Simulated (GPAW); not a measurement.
# Br K-edge XANES of Br (Immm), part 2 of 2

Aim: the near-edge shape at the Br K edge of Br (Immm), and what the core hole does to it.

GPAW 26.7.0; X-ray absorption from dipole matrix elements to empty bands, plane-wave PAW LDA.

So far. Step 2 (The field without a hole): The mesh shows no gap, so the system is treated as a metal and the core electron is put at the Fermi level (neutral cell). Step 3 (Spectrum without a core hole, Br atom 1): Main maxima below 30 eV (height): 0.6 eV (1.52), 2.8 eV (1.63), 9.8 eV (1.13), 18.0 eV (1.27) and 27.4 eV (1.09). A K edge sees empty p states on the absorber.

This is not the structure that solid Br takes at ambient pressure (space group No. 64); it is a model or a phase of other conditions.

### 5. Spectrum with XCH, Br atom 1

The holes are 5.5 Å apart. In GPAW the data set carries the hole's charge, so charge=0 means a charged cell and charge=-1 a neutral one. The excited electron is kept in the cell, where it fills the lowest empty states and screens the hole. After the field has converged, empty bands are computed with the density fixed and the dipole matrix elements are summed.

Input file xas.py:

```python
import numpy as np
from ase import Atoms
from ase.parallel import parprint, paropen
from gpaw import GPAW, PW, FermiDirac, Mixer, MixerDif, setup_paths
from gpaw.test import gen
setup_paths.insert(0, '.')
gen('Br', name='fch1s', xcname='LDA', corehole=(1, 0, 1), write_xml=True)
from gpaw.mpi import world
world.barrier()

atoms = Atoms('Br5',
    cell=[[3.86030521, -1.7199972, -3.57799116],
     [-3.86030521, 1.7199972, -3.57799116],
     [5.14707362, 3.4399944, 0]],
    scaled_positions=[[0, 0, 0],
     [0.2, 0.8, 0.2],
     [0.4, 0.6, 0.4],
     [0.6, 0.4, 0.6],
     [0.8, 0.2, 0.8]],
    pbc=True)
atoms.calc = calc = GPAW(legacy_gpaw=True, mode=PW(430, force_complex_dtype=True), xc='LDA', setups={0: 'fch1s'},
    kpts={'size': (5, 5, 4), 'gamma': True}, occupations=FermiDirac(0.1),
    charge=-1, mixer=Mixer(0.1, 5, 50), maxiter=150,
    convergence={'density': 0.0001, 'eigenstates': 1e-6}, txt='scf.txt')
energy = atoms.get_potential_energy() + calc.get_reference_energy()
ef = calc.get_fermi_level()
out = dict(energy=energy, fermi=ef, forces=atoms.get_forces().tolist())
parprint(f'all-electron energy {energy:.4f} eV, Fermi level {ef:.4f} eV')
ev = np.array([[calc.get_eigenvalues(k, s) for k in range(len(calc.get_ibz_k_points()))] for s in range(calc.get_number_of_spins())])
out['homo'], out['lumo'], out['counts'] = ev[ev < ef].max(), ev[ev > ef].min(), sorted(set((ev < ef).sum((0, 2)).tolist()))
out['filled'] = (ev[:, 0] < ef).sum(1).tolist()

from ase.units import Ha
from gpaw.xas import dipole_matrix_elements
nb = int(calc.get_number_of_electrons() / 2) + 97
top, nb = nb, nb + 8 + nb // 12
nscf = calc.fixed_density(kpts={'size': (5, 5, 5), 'gamma': True}, nbands=nb,
    convergence={'bands': top, 'eigenstates': 5e-3}, maxiter=60, txt='nscf.txt')
cell = atoms.cell.array
ops = [cell.T @ U.T @ np.linalg.inv(cell.T) for U in nscf.wfs.kd.symmetry.op_scc]
E = np.arange(-6, 34, 0.1)
fwhm = np.interp(E, [4, 25], [2.52, 3.5])
Y, X, zero, highest = 0, 0, 1e9, 1e9
for spin in range(nscf.get_number_of_spins()):
    wfs = nscf.wfs
    mine = wfs.bd.get_slice()  # this rank's bands
    A = dipole_matrix_elements(wfs.setups[0])
    eps = np.zeros((wfs.kd.nibzkpts, nb))
    d = np.zeros((3, A.shape[1], wfs.kd.nibzkpts, nb), complex)
    for kpt in wfs.kpt_u:
        if kpt.s == spin and 0 in kpt.P_ani:
            eps[kpt.k, mine] = kpt.eps_n * Ha
            d[:, :, kpt.k, mine] = (kpt.weight * wfs.nspins / 2) ** 0.5 * np.inner(A, kpt.P_ani[0])
    world.sum(eps)
    world.sum(d)
    T = np.einsum('amkn,bmkn->abkn', d, d.conj()).real
    T = sum(np.einsum('ai,ijkn,bj->abkn', R, T, R) for R in ops) / len(ops)
    empty = eps > ef
    zero, highest = min(zero, eps[empty].min()), min(highest, eps[:, top - 1].min())
    lines = [(eps, T, empty)] if spin == 0 else lines + [(eps, T, empty)]
for eps, T, empty in lines:
    f = np.einsum('aakn->akn', T).reshape(3, -1)
    x = eps.ravel() - zero
    w = np.interp(x, E, fwhm) / 2.35482
    g = np.exp(-0.5 * ((E[:, None] - x) / w) ** 2) / (w * (2 * np.pi) ** 0.5)
    Y = Y + (f * empty.ravel()) @ g.T
    X = X + (f * ~empty.ravel()) @ g.T
out.update(E=E.round(2).tolist(), xas=Y.tolist(), xes=X.tolist(), zero=zero, valid=highest - zero, nk=len(eps), nb=nb)
for i in range(0, len(E), 10):
    parprint(f'{E[i]:7.2f}', *(f'{v:10.3e}' for v in Y[:, i]))
import json
with paropen('out.json', 'w') as f:
    json.dump(out, f)
```

Started as:

```bash
$ OMP_NUM_THREADS=1 mpirun -n 4 gpaw python xas.py
```

Numbers of over 12 decimals in the logs are rounded to 6 here.

The program printed:

```text
Input parameters:
  charge: -1
  convergence: {density: 0.0001,
                eigenstates: 1e-06}
  kpts: {gamma: True,
         size: (5, 5, 4)}
  maxiter: 150
  mixer: {backend: pulay,
          beta: 0.1,
          method: separate,
          nmaxold: 5,
          weight: 50}
  mode: {ecut: 430.0,
         force_complex_dtype: True,
         name: pw}
  occupations: {fixmagmom: False,
                name: fermi-dirac,
                width: 0.1}
  setups: {0: fch1s}

Initialize ...

[... PAW data sets ...]

Reference energy: -340563.349183  # eV

Spin-paired calculation

[... convergence settings ...]
Symmetries present (total): 4
  [... symmetry matrices ...]

100 k-points: 5 x 5 x 4 Monkhorst-Pack grid + [0.000000,0.000000,1/8]
33 k-points in the irreducible part of the Brillouin zone
       k-points in crystal coordinates                weights
   0:     0.00000000    0.00000000    0.00000000          1/100
   1:     0.00000000    0.00000000    0.25000000          2/100
   2:     0.00000000    0.00000000    0.50000000          1/100
   3:     0.20000000   -0.20000000   -0.25000000          2/100
   4:     0.20000000   -0.20000000    0.00000000          2/100
   5:     0.20000000   -0.20000000    0.25000000          2/100
   6:     0.20000000   -0.20000000    0.50000000          2/100
   7:     0.20000000    0.00000000   -0.25000000          4/100
   8:     0.20000000    0.00000000    0.00000000          4/100
   9:     0.20000000    0.00000000    0.25000000          4/100
          ...
  32:     0.40000000    0.40000000    0.50000000          2/100

Wave functions: Plane wave expansion
  Cutoff energy: 430.000 eV
  Number of coefficients (min, max): 3190, 3229
  Pulay-stress correction: 0.000000 eV/Ang^3 (de/decut=0.000000)
  Using FFTW library
  Wavefunction extrapolation:
    Improved wavefunction reuse through dual PAW basis

Occupation numbers: Fermi-Dirac:
  width: 0.1000  # eV

Eigensolver
   Davidson(niter=2)

Densities:
  Coarse grid: 27*27*30 grid
  Fine grid: 54*54*60 grid
  Total Charge: 0.000000

Density mixing:
  Method: separate
  Backend: pulay
  Linear mixing parameter: 0.1
  old densities: 5
  Width of damping distribution: 1.1
  Damping of long wavelength oscillations: 50

[... Hamiltonian set-up ...]
Number of atoms: 5
Number of atomic orbitals: 20
Number of bands in calculation: 20
Number of valence electrons: 36
Bands to converge: occupied

... initialized

Initializing position-dependent things.

Density initialized from atomic densities
Creating initial wave functions:
  20 bands from LCAO basis set

           Br

         Br    Br    Br     Br

Atomic positions and initial magnetic moments

Positions:
   0 Br     0.000000    0.000000    0.000000    ( 0.0000,  0.0000,  0.0000)
   1 Br    -1.286768    1.719997   -3.577991    ( 0.0000,  0.0000,  0.0000)
   2 Br     1.286768    1.719997   -3.577991    ( 0.0000,  0.0000,  0.0000)
   3 Br     3.860305    1.719997   -3.577991    ( 0.0000,  0.0000,  0.0000)
   4 Br     6.433842    1.719997   -3.577991    ( 0.0000,  0.0000,  0.0000)

Unit cell:
           periodic     x           y           z      points  spacing
  1. axis:    yes    3.860305   -1.719997   -3.577991    27     0.1873
  2. axis:    yes   -3.860305    1.719997   -3.577991    27     0.1873
  3. axis:    yes    5.147074    3.439994    0.000000    30     0.1746

  Lengths:   5.537361   5.537361   6.190794
  Angles:  114.017004  65.982996  99.495407

Effective grid spacing dv^(1/3) = 0.1935

iter:   1   -23.177223
iter:   2   -22.480423   -2.26  -1.08
iter:   3   -21.489565   -1.65  -1.16
iter:   4   -21.427802   -3.14  -1.52
iter:   5   -21.367325   -2.69  -1.64
iter:   6   -21.361391   -3.56  -1.99
iter:   7   -21.355945c  -4.09  -2.20
iter:   8   -21.355989c  -4.77  -2.53
iter:   9   -21.354747c  -4.63  -2.56
iter:  10   -21.354751c  -6.01c -3.30
iter:  11   -21.354828c  -5.92  -3.38
iter:  12   -21.354772c  -6.25c -3.35
iter:  13   -21.354758c  -7.08c -3.93
iter:  14   -21.354775c  -7.32c -4.09c

Converged after 14 iterations.

Dipole moment: (-0.000000, -0.000000, 0.000000) |e|*Ang

Energy contributions relative to reference atoms: (reference = -340563.349183)

Kinetic:        +34.084224
Potential:      -34.367216
External:        +0.000000
XC:             -20.813710
Entropy (-ST):   -0.094469
Local:           -0.210837
SIC:             +0.000000
--------------------------
Free energy:    -21.402010
Extrapolated:   -21.354775

Showing only first 2 kpts
 Kpt  Band  Eigenvalues  Occupancy
  0    16      0.31662    1.99942
  0    17      0.63463    1.98618
  0    18      0.74074    1.96058
  0    19      4.40591    0.00000

  1    16      0.48703    1.99682
  1    17      0.94603    1.72917
  1    18      1.70892    0.00619
[...]
Fermi level: 1.13142

No gap
No difference between direct/indirect transitions

Forces in eV/Ang:
  0 Br    0.00000    0.00000    0.00000
  1 Br    1.64086    0.01104    0.00000
  2 Br   -0.44486   -0.13779    0.00000
  3 Br    0.44486    0.13779    0.00000
  4 Br   -1.64086   -0.01104    0.00000
Scalar-relativistic atomic LDA calculation for Br (Bromine, Z=35)
Core hole in 1s state (1s occupation: 1.0)
600 radial gridpoints.
|------------------------------------------------|
|------------------------------------------------|
[... the atom generator's iteration count ...]

Energy contributions:
-------------------------
Kinetic:    +2142.845069
XC:           -78.741202
Potential:  -4170.324093
-------------------------
Total:      -2106.220226

state      eigenvalue         ekin         rmax
-----------------------------------------------
1s^1.0 :  -504.170781   631.991389        0.028
2s^2.0 :   -67.574086   127.413459        0.157
2p^6.0 :   -60.843510   125.515303        0.124
3s^2.0 :    -9.910673    31.007859        0.473
3p^6.0 :    -7.587449    28.723880        0.464
3d^10.0:    -3.468290    23.941289        0.409
4s^2.0 :    -1.234373     5.187207        1.337
4p^5.0 :    -0.725380     3.757730        1.514
-----------------------------------------------
(units: Bohr and Hartree)

Generating PAW setup
Kinetic energy of the core from tauc = 2139.106662
Cutoffs:
rc(s)=2.100
rc(p)=2.100
rc(d)=2.100
rc(vbar)=1.890
rc(comp)=2.100
rc(nct)=2.100

Kinetic energy of the core states: 2113.682007
Charge: 1.0
Core electrons: 27.0
Valence electrons: 7.0
Pseudo-core charge: 0.189290
Shape function alpha=2.268
Pseudo-electron charge 7.686108
state    eigenvalue         norm
--------------------------------
4s(2) :    -1.234373     1.291463
*s    :    -0.234373
4p(5) :    -0.725380     0.982779
*p    :     0.274620
*d    :     0.000000
--------------------------------

Diagonalizing with gridspacing h=0.050

state   all-electron     PAW
-------------------------------
4s:      -1.234373    -1.234982
4p:      -0.725380    -0.725911
*d:                   -0.138078
*f:                   -0.016818
-------------------------------
all-electron energy -340584.7040 eV, Fermi level 1.1314 eV
[...]
31.00  7.269e-08  7.248e-08  7.413e-08
  32.00  7.307e-08  7.130e-08  7.309e-08
  33.00  7.463e-08  7.114e-08  7.207e-08
```

It took 35 s on 4 MPI ranks of AMD EPYC 9R14 (Zen 4), shared host; peak memory 0.34 GiB; 2.3 min of CPU time.

The Br K spectrum, Br atom 1, excited-electron core hole (neutral cell) (energy from the lowest empty level; intensity scaled to a mean of 1 over the first 20 eV; polarised curves are means over the symmetry-equivalent atoms):

```csv
E (eV),isotropic,ε ∥ x,ε ∥ y,ε ∥ z
-2.0,0.07,0.17,0.05,0.00
-1.5,0.19,0.44,0.12,0.00
-1.0,0.38,0.92,0.22,0.00
-0.5,0.65,1.63,0.33,0.00
0.0,0.94,2.42,0.40,0.00
0.5,1.15,3.06,0.39,0.00
1.0,1.23,3.36,0.31,0.00
1.5,1.17,3.32,0.20,0.00
2.0,1.08,3.12,0.10,0.00
2.5,0.98,2.88,0.04,0.00
3.0,0.87,2.58,0.02,0.00
3.5,0.71,2.10,0.01,0.01
4.0,0.51,1.49,0.02,0.03
4.5,0.34,0.89,0.05,0.07
5.0,0.23,0.44,0.09,0.16
5.5,0.23,0.20,0.17,0.31
6.0,0.31,0.10,0.29,0.54
6.5,0.47,0.08,0.46,0.87
7.0,0.67,0.10,0.66,1.24
7.5,0.88,0.13,0.91,1.60
8.0,1.07,0.16,1.20,1.87
8.5,1.21,0.18,1.48,1.98
9.0,1.28,0.21,1.72,1.93
9.5,1.27,0.22,1.84,1.74
10.0,1.18,0.24,1.83,1.48
10.5,1.05,0.27,1.69,1.20
11.0,0.91,0.31,1.47,0.96
11.5,0.80,0.37,1.26,0.78
12.0,0.74,0.46,1.11,0.65
12.5,0.74,0.58,1.05,0.59
13.0,0.80,0.74,1.07,0.59
13.5,0.89,0.92,1.13,0.63
14.0,1.00,1.11,1.19,0.71
14.5,1.12,1.30,1.23,0.84
15.0,1.23,1.45,1.25,0.98
15.5,1.32,1.57,1.24,1.14
16.0,1.39,1.66,1.22,1.29
16.5,1.45,1.73,1.21,1.41
17.0,1.49,1.78,1.20,1.49
17.5,1.50,1.79,1.20,1.52
18.0,1.49,1.77,1.19,1.50
18.5,1.44,1.70,1.18,1.44
19.0,1.38,1.60,1.16,1.39
19.5,1.32,1.48,1.14,1.35
20.0,1.28,1.38,1.12,1.34
20.5,1.24,1.29,1.11,1.34
21.0,1.22,1.22,1.10,1.35
21.5,1.21,1.17,1.11,1.35
22.0,1.20,1.14,1.14,1.34
22.5,1.21,1.12,1.18,1.33
23.0,1.22,1.11,1.23,1.32
23.5,1.23,1.11,1.28,1.31
24.0,1.25,1.12,1.34,1.30
24.5,1.27,1.14,1.38,1.29
25.0,1.29,1.16,1.41,1.29
25.5,1.29,1.18,1.43,1.28
26.0,1.29,1.19,1.42,1.27
26.5,1.28,1.19,1.39,1.27
27.0,1.27,1.19,1.34,1.27
27.5,1.25,1.19,1.30,1.27
28.0,1.24,1.19,1.25,1.28
28.5,1.23,1.19,1.23,1.28
29.0,1.23,1.19,1.21,1.27
29.5,1.23,1.20,1.21,1.26
30.0,1.23,1.21,1.22,1.26
30.5,1.23,1.21,1.22,1.25
31.0,1.22,1.22,1.21,1.24
31.5,1.22,1.22,1.20,1.23
32.0,1.21,1.22,1.19,1.22
```

Main maxima below 30 eV (height): 1.0 eV (1.23), 9.2 eV (1.29), 17.4 eV (1.50) and 25.6 eV (1.29). 

### 6. Reference energy of the cell

The cell and mesh change for the next run, so it gets a reference energy of its own.

Input file scf.py:

```python
import numpy as np
from ase import Atoms
from ase.parallel import parprint, paropen
from gpaw import GPAW, PW, FermiDirac, Mixer, MixerDif, setup_paths
from gpaw.test import gen
setup_paths.insert(0, '.')
gen('Br', name='nch1s', xcname='LDA', corehole=(1, 0, 0), write_xml=True)
from gpaw.mpi import world
world.barrier()

atoms = Atoms('Br',
    cell=[[-2.57353681, 0, 0],
     [0, 3.4399944, 0],
     [1.2867684, -1.7199972, -3.57799116]],
    scaled_positions=[[0, 0, 0]],
    pbc=True)
atoms.calc = calc = GPAW(legacy_gpaw=True, mode=PW(430, force_complex_dtype=True), xc='LDA', setups={0: 'nch1s'},
    kpts={'size': (9, 9, 9), 'gamma': True}, occupations=FermiDirac(0.1),
    charge=0, mixer=Mixer(0.1, 5, 50), maxiter=150,
    convergence={'density': 0.0001, 'eigenstates': 1e-6}, txt='scf.txt')
energy = atoms.get_potential_energy() + calc.get_reference_energy()
ef = calc.get_fermi_level()
out = dict(energy=energy, fermi=ef, forces=atoms.get_forces().tolist())
parprint(f'all-electron energy {energy:.4f} eV, Fermi level {ef:.4f} eV')
ev = np.array([[calc.get_eigenvalues(k, s) for k in range(len(calc.get_ibz_k_points()))] for s in range(calc.get_number_of_spins())])
out['homo'], out['lumo'], out['counts'] = ev[ev < ef].max(), ev[ev > ef].min(), sorted(set((ev < ef).sum((0, 2)).tolist()))
out['filled'] = (ev[:, 0] < ef).sum(1).tolist()
import json
with paropen('out.json', 'w') as f:
    json.dump(out, f)
```

Started as:

```bash
$ OMP_NUM_THREADS=1 mpirun -n 4 gpaw python scf.py
```

The program printed:

```text
Input parameters:
  convergence: {density: 0.0001,
                eigenstates: 1e-06}
  kpts: {gamma: True,
         size: (9, 9, 9)}
  maxiter: 150
  mixer: {backend: pulay,
          beta: 0.1,
          method: separate,
          nmaxold: 5,
          weight: 50}
  mode: {ecut: 430.0,
         force_complex_dtype: True,
         name: pw}
  occupations: {fixmagmom: False,
                name: fermi-dirac,
[...]
warnings.warn(
<dir> UserWarning: Using symmetrized grid: (14,20,20).

  warnings.warn('Using symmetrized grid: ({},{},{}).\n'.format(*N_c))
<dir> UserWarning: Using symmetrized grid: (14,20,20).

  warnings.warn('Using symmetrized grid: ({},{},{}).\n'.format(*N_c))
<dir> UserWarning: Using symmetrized grid: (14,20,20).

  warnings.warn('Using symmetrized grid: ({},{},{}).\n'.format(*N_c))
all-electron energy -70814.5519 eV, Fermi level 0.7051 eV
[key lines of the parts left out:]
Converged after 9 iterations.
Dipole moment: (0.000000, -0.000000, -0.000000) |e|*Ang
Free energy:     -2.022265
Fermi level: 0.70506
```

Run time: 4.1 s. Hardware: 4 MPI ranks; peak memory 0.16 GiB; 15 s of CPU time.

### 7. Spectrum with XCH, Br atom 1

A smaller cell brings the holes closer; here they are 2.6 Å apart.

Changed against the first core-hole run: supercell atoms from 5 to 1; the field's mesh follows (5×5×4 to 9×9×9).

Edit xas.py of step 5 so:

```diff
@@ -10,14 +10,10 @@
 
-atoms = Atoms('Br5',
-    cell=[[3.86030521, -1.7199972, -3.57799116],
-     [-3.86030521, 1.7199972, -3.57799116],
-     [5.14707362, 3.4399944, 0]],
-    scaled_positions=[[0, 0, 0],
-     [0.2, 0.8, 0.2],
-     [0.4, 0.6, 0.4],
-     [0.6, 0.4, 0.6],
-     [0.8, 0.2, 0.8]],
+atoms = Atoms('Br',
+    cell=[[-2.57353681, 0, 0],
+     [0, 3.4399944, 0],
+     [1.2867684, -1.7199972, -3.57799116]],
+    scaled_positions=[[0, 0, 0]],
     pbc=True)
 atoms.calc = calc = GPAW(legacy_gpaw=True, mode=PW(430, force_complex_dtype=True), xc='LDA', setups={0: 'fch1s'},
-    kpts={'size': (5, 5, 4), 'gamma': True}, occupations=FermiDirac(0.1),
+    kpts={'size': (9, 9, 9), 'gamma': True}, occupations=FermiDirac(0.1),
     charge=-1, mixer=Mixer(0.1, 5, 50), maxiter=150,
@@ -34,6 +30,7 @@
 from gpaw.xas import dipole_matrix_elements
-nb = int(calc.get_number_of_electrons() / 2) + 97
-top, nb = nb, nb + 8 + nb // 12
-nscf = calc.fixed_density(kpts={'size': (5, 5, 5), 'gamma': True}, nbands=nb,
-    convergence={'bands': top, 'eigenstates': 5e-3}, maxiter=60, txt='nscf.txt')
+nb = int(calc.get_number_of_electrons() / 2) + 22
+top = nb
+nscf = calc.fixed_density(kpts={'size': (9, 9, 9), 'gamma': True},
+    convergence={'eigenstates': 1.0}, txt='nscf.txt')
+nscf.diagonalize_full_hamiltonian(nbands=nb)
 cell = atoms.cell.array
```

Started as:

```bash
$ OMP_NUM_THREADS=1 mpirun -n 4 gpaw python xas.py
```

The program printed:

```text
Input parameters:
  charge: -1
  convergence: {density: 0.0001,
                eigenstates: 1e-06}
  kpts: {gamma: True,
         size: (9, 9, 9)}
  maxiter: 150
  mixer: {backend: pulay,
          beta: 0.1,
          method: separate,
          nmaxold: 5,
          weight: 50}
  mode: {ecut: 430.0,
         force_complex_dtype: True,
         name: pw}
  occupations: {fixmagmom: False,
                name: fermi-dirac,
                width: 0.1}
[...]
Kinetic:        +36.243365
Potential:      -36.339262
External:        +0.000000
XC:             -13.080856
Entropy (-ST):   +0.000000
Local:           -0.182612
SIC:             +0.000000
--------------------------
Free energy:    -13.359365
Extrapolated:   -13.359365

Showing only first 2 kpts
 Kpt  Band  Eigenvalues  Occupancy
  0     2     -1.79762    2.00000
  0     3      2.76043    2.00000

  1     2     -1.82057    2.00000
  1     3      2.75158    2.00000

Fermi level: inf

Could not find a gap

Errorcode: 42
[key lines of the parts left out:]
Converged after 12 iterations.
Dipole moment: (-0.000000, -0.000000, -0.000000) |e|*Ang
```

Elapsed: 14 s, on 4 MPI ranks; peak memory 0.14 GiB.

The run ended with an error.

The program stopped, so this step gives no result.

### 8. What the core hole does

Both curves are counted from their own zero, so only the shift of weight within the empty states shows.

```
E (eV)  no hole   XCH
  -2.0     0.16  0.07
  -1.0     0.71  0.38
   0.0     1.41  0.94
   1.0     1.49  1.23
   2.0     1.50  1.08
   3.0     1.62  0.87
   4.0     1.19  0.51
   5.0     0.54  0.23
   6.0     0.27  0.31
   7.0     0.43  0.67
   8.0     0.76  1.07
   9.0     1.05  1.28
  10.0     1.12  1.18
  11.0     0.96  0.91
  12.0     0.74  0.74
  13.0     0.68  0.80
  14.0     0.78  1.00
  15.0     0.91  1.23
  16.0     1.05  1.39
  17.0     1.20  1.49
  18.0     1.27  1.49
  19.0     1.21  1.38
  20.0     1.10  1.28
  21.0     1.06  1.22
  22.0     1.05  1.20
  23.0     1.04  1.22
  24.0     1.05  1.25
  25.0     1.06  1.29
  26.0     1.07  1.29
  27.0     1.09  1.27
  28.0     1.09  1.24
  29.0     1.07  1.23
  30.0     1.03  1.23
  31.0     1.01  1.22
  32.0     1.01  1.21
```

With each curve scaled to its own mean, the area from −2 to 6 eV with the hole is 5.4 against 8.7, and the centre of weight from −1 to 20 eV moves by +1.5 eV (first and strongest maxima below 20 eV: 0.6 eV (1.52), 2.8 eV (1.63) and 18.0 eV (1.27) without the hole, 1.0 eV (1.23), 9.2 eV (1.29) and 17.4 eV (1.50) with it): the near-edge weight falls against the higher-lying part.

### 9. Summary of results

| Item | Value |
| --- | --- |
| absorber and edge | Br K, atom 1 of the ground-state input (counted from 1) |
| surroundings | 2 Br at 2.57 Å (linear, site symmetry mmm) |
| highest intensity below 24 eV | 17.4 eV above the zero, height 1.50 |

**Reading.** The Br K edge of atom 1, with 2 Br at 2.57 Å (linear, site symmetry mmm), has its highest intensity of the first 24 eV at 17.4 eV above the zero, 1.5 times the mean level of the first 20 eV (Gaussian full width 2.52 eV up to 4 eV, rising linearly to 3.5 eV at 25 eV). With each curve scaled to its own mean, the area from −2 to 6 eV with the hole is 5.4 against 8.7, and the centre of weight from −1 to 20 eV moves by +1.5 eV (first and strongest maxima below 20 eV: 0.6 eV (1.52), 2.8 eV (1.63) and 18.0 eV (1.27) without the hole, 1.0 eV (1.23), 9.2 eV (1.29) and 17.4 eV (1.50) with it): the near-edge weight falls against the higher-lying part. At the Br K edge of atom 1 polarisation matters most near 1.2 eV, where the curves differ by 3.4 on this scale. 1 further run of this session is left out of this account as redundant. The script folds with a Gaussian, whereas the core hole's own line is a Lorentzian, so the onset is too steep and the first peak too high. The primitive cell holds an odd number of electrons, so a spin-paired run has to come out metallic; that is right for a metal, but some such compounds are magnetic or distorted insulators. The holes are only 5.5 Å apart, so the shape is probably not converged with cell size; no larger cell was run here. Lifetime broadening is put in by hand, and intensities beyond about 20 eV depend on it and on the partial waves. The structure is a computed Materials Project entry and may be a hypothetical form.

[Banner, clock and machine lines of the logs are left out without a mark of their own.]

[Logs are printed without paths, hosts, clocks, repeated set-up lines and the standing remarks that a program may print on its own settings, such as how far it seeks lower states.]

[Hosts, paths, dates, database ids (printed as entryN), source tags and the programs' standing remarks are cut or masked in the printed files.]

[Lists of maxima count a maximum above −3 eV only where it reaches 4 % of the highest in the window and stands out from its surroundings by 2 % of it (1.5 % where it reaches 55 %); shoulders and weaker maxima are passed over, and of the rest the first, up to two pre-edge ones and the few strongest are named.]
